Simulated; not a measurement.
Sr2TaGaO6 (I4/m), computed twice by G0W0.

The structure is tetragonal, space group I4/m (No. 87). Conventional cell: a = 5.575 Å, b = 5.575 Å, c = 7.895 Å, α = 90.00°, β = 90.00°, γ = 90.00°. Nearest to Sr lie 12 O at 2.70 to 2.89 Å. Nearest to Ta lie 6 O at 1.97 to 1.98 Å. Ga has 6 O at 1.97 to 1.98 Å nearest. O has 1 Ga at 1.97 Å and 1 Ta at 1.97 Å and 4 Sr at 2.79 Å nearest. Nearest to O lie 1 Ga at 1.98 Å and 1 Ta at 1.98 Å and 4 Sr at 2.70 to 2.89 Å. Farther neighbours and most contacts between anions are not listed.

```xyz
10
Lattice="-2.7877 2.7877 3.9474 2.7877 -2.7877 3.9474 2.7877 2.7877 -3.9474" Properties=species:S:1:pos:R:3 pbc="T T T"
Sr    0.0000    2.7877    1.9737
Sr    2.7877    0.0000    1.9737
Ta    0.0000    0.0000    3.9474
Ga    0.0000    0.0000    0.0000
O     0.0000    0.0000    1.9729
O     0.0000    0.0000    5.9220
O     1.4892    1.2974    0.0000
O     1.4903   -1.2985    3.9475
O     1.2985    1.4903    3.9474
O     1.2974    4.0862    0.0000
```

The cell and positions come from the Crystallography Open Database and are kept as given unless a step says otherwise. Spin-orbit coupling is left out unless a run names it.

The first (start LDA, 4×4×4 mesh, 321 empty bands, screening to 110 eV, hard PAW files; 1 × NVIDIA H100 80GB HBM3 (shared by 3 runs) with 4 threads of AMD EPYC 7R13 (Zen 3), shared host) gave, on its mesh: starting gap 3.98 eV, G0W0 gap 5.75 eV, RPA ε∞ (mean) 4.45, 53 s.

The second gave: starting gap 3.98 eV, G0W0 gap 5.75 eV, RPA ε∞ (mean) 4.43, 7.2 min.

What was changed in the input? Choose among start, files, mesh, bands and cutoff, frequency model or another key.

Changed: mesh from 4×4×4 to 6×6×6. The starting gap stayed, which rules out the functional and points to the GW step. Other changes could give like numbers; this is the one that was made.

Limits: not at the basis limit; no spin-orbit coupling.

[Paths, hosts, dates, memory and timing lines, banners, echoed tables and standing remarks are left out of the program output.]

[Logs are printed without paths, hosts, clocks, repeated set-up lines and the standing remarks that a program may print on its own settings, such as how far it seeks lower states.]

[Runs of the session that timed out or met a known fault of the program may be left out.]

[Cells called generated may have been cut or substituted from an entry of the Crystallography Open Database or the Materials Project.]

[Hosts, paths, dates, database ids (printed as entryN), source tags and the programs' standing remarks are cut or masked in the printed files.]
